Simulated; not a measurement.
## Charge state 0 of Nb_Si in SiC (F-43m)

Aim: the structure, spin and electronic states of Nb_Si in SiC (F-43m) with charge 0. The model is a cell of 54 host atoms with 1 Si taken out and 1 Nb put in.

Calculated with an electronic-structure code; plane-wave PAW DFT, r2SCAN; relaxation and single points of a defect supercell.

## Step 1: Starting point

The cell holds 54 atoms: 26 Si, 27 C and 1 Nb. Its edges and angles: a = 9.242 Å, b = 9.242 Å, c = 9.242 Å, α = 60.0°, β = 60.0°, γ = 60.0°. It derives from SiC (space group F-43m). Nearest the centre at fractional (0.333, 0.667, 0.667): Nb35 at 0.00 Å, C30 at 1.89 Å, C34 at 1.89 Å, C36 at 1.89 Å, C18 at 1.89 Å, Si25 at 3.08 Å, Si23 at 3.08 Å, Si13 at 3.08 Å.

Coordinates:

```xyz
54
Lattice="0.0000 6.5349 6.5349 6.5349 0.0000 6.5349 6.5349 6.5349 0.0000" Properties=species:S:1:pos:R:3 pbc="T T T"
Si    0.0000    0.0000    0.0000
C     1.0891    1.0891    1.0891
Si    2.1783    2.1783    0.0000
C     3.2674    3.2674    1.0891
Si    4.3566    4.3566    0.0000
C     5.4457    5.4457    1.0891
Si    2.1783    0.0000    2.1783
C     3.2674    1.0891    3.2674
Si    4.3566    2.1783    2.1783
C     5.4457    3.2674    3.2674
Si    6.5349    4.3566    2.1783
C     7.6240    5.4457    3.2674
Si    4.3566    0.0000    4.3566
C     5.4457    1.0891    5.4457
Si    6.5349    2.1783    4.3566
C     7.6240    3.2674    5.4457
Si    8.7132    4.3566    4.3566
C     9.8023    5.4457    5.4457
Si    0.0000    2.1783    2.1783
C     1.0891    3.2674    3.2674
Si    2.1783    4.3566    2.1783
C     3.2674    5.4457    3.2674
Si    4.3566    6.5349    2.1783
C     5.4457    7.6240    3.2674
Si    2.1783    2.1783    4.3566
C     3.2674    3.2674    5.4457
Si    4.3566    4.3566    4.3566
C     5.4457    5.4457    5.4457
Si    6.5349    6.5349    4.3566
C     7.6240    7.6240    5.4457
Si    4.3566    2.1783    6.5349
C     5.4457    3.2674    7.6240
Si    6.5349    4.3566    6.5349
C     7.6240    5.4457    7.6240
Nb    8.7132    6.5349    6.5349
C     9.8023    7.6240    7.6240
Si    0.0000    4.3566    4.3566
C     1.0891    5.4457    5.4457
Si    2.1783    6.5349    4.3566
C     3.2674    7.6240    5.4457
Si    4.3566    8.7132    4.3566
C     5.4457    9.8023    5.4457
Si    2.1783    4.3566    6.5349
C     3.2674    5.4457    7.6240
Si    4.3566    6.5349    6.5349
C     5.4457    7.6240    7.6240
Si    6.5349    8.7132    6.5349
C     7.6240    9.8023    7.6240
Si    4.3566    4.3566    8.7132
C     5.4457    5.4457    9.8023
Si    6.5349    6.5349    8.7132
C     7.6240    7.6240    9.8023
Si    8.7132    8.7132    8.7132
C     9.8023    9.8023    9.8023
```

The host's dielectric constants go in as inputs: 7.06 for the electrons alone, 10.43 with the ions, computed on the host (DFPT, PBEsol, on the r2SCAN cell), and a cell off the functional's own equilibrium shifts the ionic part.

The cell's shortest repeat is 9.2 Å.

The total moment is held at 1 μB.

## Step 2: Relaxing the atoms, r2SCAN

Each atom starts 0.05 Å or so off its site in a random direction: a symmetric start keeps its symmetry, and would miss off-centre moves and Jahn–Teller distortions. Forces are taken on a 2×2×2 shifted mesh. The electron count is odd, so at least one spin is unpaired; this run locks the moment at 1 μB.

q0_M1.relax/input.yaml reads:

```yaml
crystal:
  lattice:
    - [0.0, 2.17829624, 2.17829624]
    - [2.17829624, 0.0, 2.17829624]
    - [2.17829624, 2.17829624, 0.0]
  atoms:
    - { symbol: Si, position: [0.0, 0.0, 0.0] }
    - { symbol: C, position: [0.25, 0.25, 0.25] }
  supercell: [3, 3, 3]
  defects: [{ substitution: { at: 34, symbol: Nb } }]
basis:
  ecutwfc: 500
  xc_grid: 2
hamiltonian:
  xc: r2scan
  pseudopotentials: { kind: paw, paw: { folder: soft_1 } }
kpoints:
  mp_grid: { grid: [2, 2, 2], shift: [0.5, 0.5, 0.5] }
magnetization:
  spin_polarized: true
  initial_magnetization: 1
  spin_locking: { lock_magnetization: hard }
scf:
  occupations: { method: fixed }
  max_iter: 80
output:
  forces: true
  charged_corrections: { epsilon: 7.06, static_epsilon: 10.43 }
relax:
  f_tol: 0.02
  max_steps: 80
  random_displacement: { amplitude: 0.05, seed: 214 }
checkpoint:
  write: "../q0_M1.relax.run"
  compress: false
  write_wavefunctions: true
  write_every: 100000
```

Command:

```console
> dft run input.yaml --threads 4 --pin off --max-ram 7536MiB --backend cpu --events-out ev --progress --plain --runs-dir out
```

Numbers of over 12 decimals in the logs are rounded to 6 here.

The log of the run:

```text
[... repeated set-up lines and file paths are left out, and long positions are rounded to six places ...]
Warning: This run holds its total moment fixed (magnetization.spin_locking.lock_magnetization: hard) and mixes its density by anderson or broyden (scf.mixing.algorithm, typed or taken by auto). [...]
Engine: dft, aarch64-unknown-linux-gnu
Pseudopotentials: kind: paw
Pseudopotential: Si, paw, valence charge 4, recommended cutoff 500 eV (meta_gga), soft_1/Si.paw
Pseudopotential: C, paw, valence charge 4, recommended cutoff 500 eV (meta_gga), soft_1/C.paw
Pseudopotential: Nb, paw, valence charge 13, recommended cutoff 500 eV (meta_gga), soft_1/Nb.paw
Functional definition: r2SCAN
  parameter k0 = 0.174
  parameter k1 = 0.065
  parameter a1 = 4.9479
  exchange = r2scan_x(k0 = k0, k1 = k1, a1 = a1)
  correlation = r2scan_c
Crystal: 54 atoms, lattice volume = 558.142 Å³
Basis set: ecut = 500 eV, 14163 PW (Γ), exchange–correlation on 144×144×144 points (8 copies of the dense FFT grid, shifted against one another)
Bands: 167, of which v1, the nominal top of the filled ones, is band 113 counted from 1 (112 counted from 0)
Symmetry: 1 space group operations
k-points: 4 of 8 (time reversal used)
Non-local potential: Si, projectors of the file, l = 0: 2, l = 1: 2, l = 2: 1
Non-local potential: C, projectors of the file, l = 0: 2, l = 1: 2, l = 2: 1
Non-local potential: Nb, projectors of the file, l = 0: 3, l = 1: 2, l = 2: 2, l = 3: 1
PAW form: soft (Blöchl's): semilocal exchange-correlation on the pseudo side does not see the compensation charge
PAW frozen core: Si, regenerated for the run's functional (the file was generated under x = pbe(κ = 0.804, μ = 0.219515), c = pbe(β = 0.066725))
PAW frozen core: C, regenerated for the run's functional (the file was generated under x = pbe(κ = 0.804, μ = 0.219515), c = pbe(β = 0.066725))
PAW frozen core: Nb, regenerated for the run's functional (the file was generated under x = pbe(κ = 0.804, μ = 0.219515), c = pbe(β = 0.066725))
PAW one-centre angular grid: Si, 302 points (default); XC on 160 Gauss nodes
PAW one-centre angular grid: C, 302 points (default); XC on 219 of its mesh's 2255 points in the sphere
PAW one-centre angular grid: Nb, 590 points (default); XC on 160 Gauss nodes
Initial density: superposition of atomic densities (chi_scale 0.1, normalization cell, long waves kept (reshape's long-wave potential 0.17 eV rms))
Starting moments: Σ|m| = 1 μB on 54 of 54 sites
Initial wavefunctions: pseudopotential atomic-orbital guess
Functional: x = r2scan, c = r2scan; τ floored in thin density (d = 2e-4 eV/Å³)
SCF iter   1: F=—  HF=-28022.381845 eV  |F-HF|=—  |Δ(HF+E_count)|=         —  Δρ=7.40e-2 (↑7.31e-2 ↓7.40e-2)  dr2=1.53e2  dr2_τ=3.96e0  dr2_m=1.03e-1  M=1.000 μB ∫|m|=1.001 μB  β_m=1.20  ethr=3.10e-3  ⟨swp⟩=4.2  Hψ=4612  notcnv=0  defer=414
preconditioner: auto → Resta (q_TF=auto, 2.345 Å⁻¹)  ε∞=4.0  [insulator: Δε(μ)=0.170 eV  Ē_g=13.434 eV  n_scr=112 (ndim 8)  ℏωp=23.2 eV  f_vac=0.000  ε∞_Penn≈4.0]
spin=Collinear: Resta preconditioning applied to the charge; magnetization (m = ρ↑ − ρ↓) channel mixes plain (no charge-response kernel on spin).
SCF iter   2: F=—  HF=-27992.392443 eV  |F-HF|=—  |Δ(HF+E_count)|=    3.00e1  Δρ=4.30e-2 (↑4.27e-2 ↓4.30e-2)  dr2=5.06e1  dr2_τ=2.07e-1  dr2_m=9.41e-3  M=1.000 μB ∫|m|=1.054 μB  β_m=1.20  ethr=3.10e-3  ⟨swp⟩=3.0  Hψ=2353  notcnv=0  defer=407  κ⁻¹=1.0e0(r=1)
SCF iter   3: F=—  HF=-27982.783751 eV  |F-HF|=—  |Δ(HF+E_count)|=    9.61e0  Δρ=1.62e-2 (↑1.62e-2 ↓1.60e-2)  dr2=3.99e0  dr2_τ=2.39e-2  dr2_m=1.44e-2  M=1.000 μB ∫|m|=1.085 μB  β_m=1.20  ethr=3.10e-3  ⟨swp⟩=3.4  Hψ=1949  notcnv=0  defer=403  κ⁻¹=6.5e-2(r=2)
SCF iter   4: F=—  HF=-27983.183911 eV  |F-HF|=—  |Δ(HF+E_count)|=   4.00e-1  Δρ=1.08e-2 (↑1.08e-2 ↓1.08e-2)  dr2=1.47e0  dr2_τ=9.44e-3  dr2_m=5.74e-4  M=1.000 μB ∫|m|=1.047 μB  β_m=1.20  ethr=1.77e-3  ⟨swp⟩=3.0  Hψ=2302  notcnv=0  defer=419  κ⁻¹=4.6e-3(r=3)
SCF iter   5: F=—  HF=-27983.424496 eV  |F-HF|=—  |Δ(HF+E_count)|=   2.41e-1  Δρ=2.66e-3 (↑2.60e-3 ↓2.66e-3)  dr2=1.26e-1  dr2_τ=1.15e-3  dr2_m=1.02e-3  M=1.000 μB ∫|m|=1.062 μB  β_m=1.20  ethr=6.54e-4  ⟨swp⟩=3.8  Hψ=1575  notcnv=0  defer=420  κ⁻¹=7.2e-4(r=4)
SCF iter   6: F=—  HF=-27983.447198 eV  |F-HF|=—  |Δ(HF+E_count)|=   2.27e-2  Δρ=1.02e-3 (↑1.02e-3 ↓1.01e-3)  dr2=2.03e-2  dr2_τ=1.56e-4  dr2_m=4.59e-5  M=1.000 μB ∫|m|=1.049 μB  β_m=1.20  ethr=5.59e-5  ⟨swp⟩=4.0  Hψ=1877  notcnv=0  defer=420  κ⁻¹=3.1e-4(r=5)
SCF iter   7: F=—  HF=-27983.449460 eV  |F-HF|=—  |Δ(HF+E_count)|=   2.26e-3  Δρ=4.85e-4 (↑4.85e-4 ↓4.78e-4)  dr2=2.88e-3  dr2_τ=2.62e-5  dr2_m=3.15e-5  M=1.000 μB ∫|m|=1.047 μB  β_m=1.20  ethr=9.04e-6  ⟨swp⟩=3.6  Hψ=1737  notcnv=0  defer=420  κ⁻¹=2.1e-5(r=6)
SCF iter   8: F=—  HF=-27983.449873 eV  |F-HF|=—  |Δ(HF+E_count)|=   4.13e-4  Δρ=2.98e-4 (↑2.98e-4 ↓2.96e-4)  dr2=9.86e-4  dr2_τ=8.36e-6  dr2_m=7.55e-6  M=1.000 μB ∫|m|=1.048 μB  β_m=1.20  ethr=1.28e-6  ⟨swp⟩=2.2  Hψ=1585  notcnv=0  defer=420  κ⁻¹=6.7e-6(r=7)
SCF iter   9: F=—  HF=-27983.450303 eV  |F-HF|=—  |Δ(HF+E_count)|=   4.30e-4  Δρ=9.00e-5 (↑9.00e-5 ↓8.44e-5)  dr2=1.12e-4  dr2_τ=1.02e-6  dr2_m=1.56e-6  M=1.000 μB ∫|m|=1.048 μB  β_m=1.20  ethr=4.38e-7  ⟨swp⟩=2.2  Hψ=1740  notcnv=0  defer=420  κ⁻¹=7.7e-7(r=8)
SCF iter  10: F=—  HF=-27983.450355 eV  |F-HF|=—  |Δ(HF+E_count)|=   5.25e-5  Δρ=2.98e-5 (↑2.88e-5 ↓2.98e-5)  dr2=1.74e-5  dr2_τ=1.78e-7  dr2_m=2.89e-7  M=1.000 μB ∫|m|=1.048 μB  β_m=1.20  ethr=4.96e-8  ⟨swp⟩=2.0  Hψ=1828  notcnv=0  defer=420  κ⁻¹=4.3e-7(r=8)
SCF iter  11: F=—  HF=-27983.450356 eV  |F-HF|=—  |Δ(HF+E_count)|=   3.92e-7  Δρ=1.29e-5 (↑1.29e-5 ↓1.21e-5)  dr2=2.18e-6  dr2_τ=2.22e-8  dr2_m=3.43e-8  M=1.000 μB ∫|m|=1.048 μB  β_m=1.20  ethr=4.44e-9  ⟨swp⟩=4.0  Hψ=3689  notcnv=0  κ⁻¹=1.0e-6(r=8)
SCF iter  12: F=-27983.450355 eV  HF=-27983.450355 eV  |F-HF|=1.74e-7  |Δ(HF+E_count)|=   5.88e-7  Δρ=7.76e-6 (↑7.52e-6 ↓7.76e-6)  dr2=8.58e-7  dr2_τ=7.85e-9  dr2_m=3.71e-9  M=1.000 μB ∫|m|=1.048 μB  ethr=9.71e-10  ⟨swp⟩=3.0  Hψ=3081  notcnv=0
SCF 1 converged in 12 iterations: F = -27983.450355 eV  dr2 = 8.58e-7
  greatest PAW one-centre occupation: 1.001 electrons in one spin orbital (limit 2), on the Nb atom at site 34 (counted from 0), in its partial waves of l = 0
relax step   1: F+E_penalty+E_count = -27983.45035497 eV  Δ(F+E_penalty+E_count) = +0.000e0 eV  max|allowed force component| = 4.877e0 eV/Å  Δτ_max = 0.0000 Å  (12 SCF iters, dr2 threshold 1.00e-5 eV, accepted)
[... the SCF cycles and remarks between the steps are left out from here to the last step ...]
[...]
SCF iter   1: F=—  HF=-27987.087596 eV  |F-HF|=—  |Δ(HF+E_count)|=         —  Δρ=2.83e-4 (↑2.44e-4 ↓2.83e-4)  dr2=9.56e-4  dr2_τ=1.60e-3  dr2_m=1.78e-5  M=1.000 μB ∫|m|=1.064 μB  β_m=1.20  ethr=6.10e-6  ⟨swp⟩=5.0  Hψ=2677  notcnv=0  defer=420
SCF iter   2: F=—  HF=-27987.090296 eV  |F-HF|=—  |Δ(HF+E_count)|=   2.70e-3  Δρ=2.00e-4 (↑2.00e-4 ↓1.96e-4)  dr2=5.37e-4  dr2_τ=6.76e-6  dr2_m=1.66e-6  M=1.000 μB ∫|m|=1.064 μB  β_m=1.20  ethr=4.25e-7  ⟨swp⟩=2.0  Hψ=2315  notcnv=0  defer=420  κ⁻¹=1.0e0(r=1)
SCF iter   3: F=—  HF=-27987.090275 eV  |F-HF|=—  |Δ(HF+E_count)|=   2.10e-5  Δρ=1.09e-4 (↑1.05e-4 ↓1.09e-4)  dr2=1.44e-4  dr2_τ=2.84e-6  dr2_m=2.11e-7  M=1.000 μB ∫|m|=1.065 μB  β_m=1.20  ethr=2.39e-7  ⟨swp⟩=2.0  Hψ=1830  notcnv=0  defer=420  κ⁻¹=8.8e-2(r=2)
SCF iter   4: F=—  HF=-27987.090292 eV  |F-HF|=—  |Δ(HF+E_count)|=   1.75e-5  Δρ=3.55e-5 (↑3.53e-5 ↓3.55e-5)  dr2=1.81e-5  dr2_τ=2.82e-7  dr2_m=3.43e-7  M=1.000 μB ∫|m|=1.065 μB  β_m=1.20  ethr=6.42e-8  ⟨swp⟩=2.0  Hψ=1857  notcnv=0  defer=376  κ⁻¹=4.9e-3(r=3)
SCF iter   5: F=—  HF=-27987.090053 eV  |F-HF|=—  |Δ(HF+E_count)|=   2.40e-4  Δρ=1.58e-5 (↑1.58e-5 ↓1.58e-5)  dr2=3.23e-6  dr2_τ=5.41e-8  dr2_m=1.66e-8  M=1.000 μB ∫|m|=1.065 μB  β_m=1.20  ethr=8.06e-9  ⟨swp⟩=2.0  Hψ=1857  notcnv=0  defer=376  κ⁻¹=1.4e-3(r=4)
SCF iter   6: F=—  HF=-27987.090054 eV  |F-HF|=—  |Δ(HF+E_count)|=   1.30e-6  Δρ=7.91e-6 (↑7.91e-6 ↓7.57e-6)  dr2=8.15e-7  dr2_τ=9.17e-9  dr2_m=1.59e-8  M=1.000 μB ∫|m|=1.065 μB  β_m=1.20  ethr=1.43e-9  ⟨swp⟩=2.0  Hψ=1848  notcnv=0  defer=376  κ⁻¹=1.3e-4(r=5)
SCF iter   7: F=—  HF=-27987.090054 eV  |F-HF|=—  |Δ(HF+E_count)|=   2.89e-7  Δρ=4.01e-6 (↑4.01e-6 ↓3.80e-6)  dr2=1.99e-7  dr2_τ=2.15e-9  dr2_m=1.33e-9  M=1.000 μB ∫|m|=1.065 μB  β_m=1.20  ethr=3.62e-10  ⟨swp⟩=2.0  Hψ=1853  notcnv=0  defer=376  κ⁻¹=5.7e-5(r=6)
SCF iter   8: F=—  HF=-27987.090054 eV  |F-HF|=—  |Δ(HF+E_count)|=   9.26e-8  Δρ=1.82e-6 (↑1.82e-6 ↓1.72e-6)  dr2=4.21e-8  dr2_τ=5.39e-10  dr2_m=7.45e-10  M=1.000 μB ∫|m|=1.065 μB  β_m=1.20  ethr=4.44e-11  ⟨swp⟩=4.0  Hψ=3606  notcnv=0  κ⁻¹=9.6e-6(r=7)
SCF iter   9: F=-27987.090054 eV  HF=-27987.090054 eV  |F-HF|=3.45e-9  |Δ(HF+E_count)|=   1.70e-8  Δρ=7.82e-7 (↑7.24e-7 ↓7.82e-7)  dr2=6.64e-9  dr2_τ=1.06e-10  dr2_m=1.13e-10  M=1.000 μB ∫|m|=1.065 μB  ethr=1.87e-11  ⟨swp⟩=3.2  Hψ=3170  notcnv=0
SCF 6 converged in 9 iterations: F = -27987.090054 eV  dr2 = 6.64e-9
relax step   6: F+E_penalty+E_count = -27987.09005435 eV  Δ(F+E_penalty+E_count) = -4.988e-4 eV  max|allowed force component| = 8.628e-3 eV/Å  Δτ_max = 0.0091 Å  (9 SCF iters, accepted)
NSCF: frozen V_eff on 4 k-points
the band table was solved once a step of the walk had ended and its energy, with any forces and stress, was formed, with the checks that follow a solve (7754 applications of the Hamiltonian). They found nothing against the state; [...]
iter 1 solved again at ethr=2.94e-12 eV; its pass at ethr=3.10e-3 eV (dr2=6.62e-9 eV) is discarded
SCF iter   1: F=—  HF=-27987.090054 eV  |F-HF|=—  |Δ(HF+E_count)|=         —  Δρ=7.81e-7 (↑7.23e-7 ↓7.81e-7)  dr2=6.62e-9  dr2_τ=1.06e-10  dr2_m=1.13e-10  M=1.000 μB ∫|m|=1.065 μB  β_m=1.20  ethr=2.94e-12  ⟨swp⟩=2.0  Hψ=4585  notcnv=0
SCF iter   2: F=-27987.090054 eV  HF=-27987.090054 eV  |F-HF|=2.05e-9  |Δ(HF+E_count)|=   2.06e-9  Δρ=5.61e-7 (↑5.23e-7 ↓5.61e-7)  dr2=3.53e-9  dr2_τ=4.19e-11  dr2_m=1.15e-11  M=1.000 μB ∫|m|=1.065 μB  ethr=2.94e-12  ⟨swp⟩=2.1  Hψ=2265  notcnv=0
SCF 7 converged in 2 iterations: F = -27987.090054 eV  dr2 = 3.53e-9
NSCF: frozen V_eff on 4 k-points
the band table was solved once a step of the walk had ended and its energy, with any forces and stress, was formed, with the checks that follow a solve (4951 applications of the Hamiltonian). They found nothing against the state; [...]
SCF converged after 2 iterations
Stability not checked: this state was not tested for a lower state beside it, because the mixer in use, unlike msr1, does not test its closes by its own steps (another_mixer; see scf.mixing.algorithm and scf.lower_state_search)
Magnetization: 1.0000 μB (113.0000 up, 112.0000 down)
Absolute magnetization: 1.0672 μB (∫|ρ↑−ρ↓|, with the PAW one-centre terms)
Spin contamination: 0.0028 ħ² per cell (⟨S²⟩ above its minimum at these occupations)
Per-site moments (μB) at R_I (Å): [(0.00186102, 0.777496), (0.00055761, 0.776609), (0.00194812, 0.777750), [... 51 left out ...]
Free energy (F): -27987.090054 eV
Harris-Foulkes:  -27987.090054 eV  (|F-HF|=2.05e-9)
Internal energy: -27987.090054 eV  (E = F + TS)
E sigma→0 (E₀):  -27987.090054 eV
Fermi energy:    11.743240 (↑ 11.743240, ↓ 9.517689) eV
--- Per-component energies (eV) ---
  E_band       = 559.888057
  E_kinetic    = 3956.446052
  E_local      = -3742.656192  (includes V_loc(G=0)·N_el)
  E_nonlocal   = 1263.262688
  E_hartree    = 1326.323861
  E_xc         = -2849.165393
  E_vxc        = -3356.835474  (∫ρ·V_xc dr)
  E_paw        = -19320.105250  (= ΣΔE_a)
  E_vpaw       = -372.957613  (= ΣTr[D̂ρ^β])
  E_aug_tail   = 0.000400  (compensation charges beyond the density's cutoff)
  E_vtau       = 159.980765  (kinetic-family band-sum trace: ∫τ·v_τ [+ j·A + Jᵃ·Aᵃ] dr)
  E_ewald      = -8618.347633
  E_core_change = -2.848586  (= ΣΔE_core)
  E_smearing   = -0.000000  (= −TS)
  E_closure    = 0.000000  (closes the sum)
  Σ components = -27987.090054   (vs F -27987.090054, Δ=0.00e0)
--- Forces (eV/Å), atoms counted from 1 ---
  atom   1  Si    -0.00333611    -0.00092859     0.00032802
  atom   2  C      0.00054192    -0.00110319    -0.00085479
  [... 2 atoms left out ...]
  atom   5  Si     0.00089497     0.00020462    -0.00352200
  [... 7 atoms left out ...]
  atom  13  Si     0.00310920    -0.00141777    -0.00195871
  [... 4 atoms left out ...]
  atom  18  C      0.00350432    -0.00102766     0.00147406
  [... 4 atoms left out ...]
  atom  23  Si    -0.00250118     0.00382008    -0.00422385
  [... 6 atoms left out ...]
  atom  30  C      0.00059495     0.00291980     0.00173963
  atom  31  Si     0.00041501    -0.00016755     0.00255851
  [... 2 atoms left out ...]
  atom  34  C      0.00830078     0.00805409    -0.00494790
  atom  35  Nb    -0.00861377    -0.00859180     0.00227452
  atom  36  C      0.00247416     0.00365759     0.00099458
  [... 16 atoms left out ...]
  atom  53  Si     0.00131621    -0.00107724    -0.00346143
  [... 1 atom left out ...]
  max |Σ_I F_I| component: 9.39e-4 eV/Å
--- Band table (eV; the first three rows and the last of 8) ---
  k-point 0 ↑: bands = ["-46.2713", "-21.8487", "-21.8474", "-21.8391", [... 159 left out ...] "18.3794", "18.3832", "18.6420", "18.8109"]
  k-point 1 ↑: bands = ["-46.2713", "-21.8487", "-21.8474", "-21.8391", [... 159 left out ...] "18.3065", "18.3641", "18.4132", "18.4403"]
  [... further k-points left out ...]
--- Relaxed structure (6 steps of the walk, 5 accepted, 0 SCFs on fresh bases) ---
  F+E_penalty+E_count = -27987.09005435 eV   max|allowed force component| = 8.628e-3 eV/Å
  atoms:
    - { symbol: Si, position: [-5.2641533624678014e-5, 0.000112, 9.781413184428187e-5] }
    - { symbol: C, position: [0.083610, 0.083184, 0.083252] }
    [... 2 atoms left out ...]
    - { symbol: Si, position: [-0.002304, 0.002886, 0.665904] }
    [... 7 atoms left out ...]
    - { symbol: Si, position: [-0.002530, 0.665947, 0.003416] }
    [... 4 atoms left out ...]
    - { symbol: C, position: [0.064974, 0.755384, 0.755545] }
    [... 4 atoms left out ...]
    - { symbol: Si, position: [0.333054, 0.004429, 0.666075] }
    [... 6 atoms left out ...]
    - { symbol: C, position: [0.422264, 0.398287, 0.755554] }
    - { symbol: Si, position: [0.333264, 0.666363, 0.004081] }
    [... 2 atoms left out ...]
    - { symbol: C, position: [0.422410, 0.755544, 0.399803] }
    - { symbol: Nb, position: [0.334060, 0.667539, 0.670193] }
    - { symbol: C, position: [0.424607, 0.757614, 0.756656] }
    [... 16 atoms left out ...]
    - { symbol: Si, position: [0.671340, 0.666138, 0.666056] }
    [... 1 atom left out ...]
```

Wall time 6.8 min (4 threads of Arm Neoverse V1, shared host); peak memory 3.4 GiB.

Step by step:

| step | energy less that of the first step (eV) | largest force component (eV/Å) |
| --- | --- | --- |
| 1 | 0.0000 | 4.8774 |
| 2 | -3.1061 | 1.2459 |
| 3 | -3.6343 | 0.1638 |
| 4 | -3.6340 | 0.2073 |
| 5 | -3.6392 | 0.0300 |
| 6 | -3.6397 | 0.0086 |

Relaxation step 4 was tried and not accepted.

The atoms that moved most (Å, from the sites as typed, ahead of the random displacement):

| atom | dx | dy | dz | length |
| --- | --- | --- | --- | --- |
| C36 | 0.093 | 0.094 | 0.101 | 0.166 |
| C18 | 0.071 | -0.085 | -0.085 | 0.140 |
| C30 | -0.084 | 0.071 | -0.084 | 0.139 |
| C34 | -0.074 | -0.074 | 0.073 | 0.128 |
| Nb35 | 0.029 | 0.026 | 0.010 | 0.040 |
| Si53 | -0.008 | 0.025 | 0.027 | 0.037 |
| Si23 | 0.025 | -0.007 | 0.027 | 0.037 |
| Si31 | 0.024 | 0.025 | -0.003 | 0.035 |

The largest force component ends at 0.0086 eV/Å, within the tolerance of 0.02 eV/Å. The energy fell by 3.64 eV, counted from the randomly displaced start.

Neighbours of Nb35 at the end:

| atom | distance (Å) |
| --- | --- |
| C36 | 2.015 |
| C18 | 2.031 |
| C30 | 2.032 |
| C34 | 2.041 |
| Si31 | 3.077 |
| Si23 | 3.090 |
| Si53 | 3.092 |
| Si13 | 3.095 |
| Si25 | 3.097 |
| Si5 | 3.104 |
| Si47 | 3.107 |
| Si21 | 3.116 |
| Si51 | 3.117 |
| Si17 | 3.135 |
| Si29 | 3.135 |
| Si33 | 3.139 |

(Continued in part 2 of 2.)

[Logs are printed without paths, hosts, clocks, repeated set-up lines and the standing remarks that a program may print on its own settings, such as how far it seeks lower states.]

[Hosts, paths, dates, database ids (printed as entryN), source tags and the programs' standing remarks are cut or masked in the printed files.]

[A defect's name tells the site on which it was built; relaxed atoms can leave that site.]

[For some hosts the program warned that the k-mesh of the response run may be too coarse for force constants and the static dielectric constant; such warnings are not shown here.]
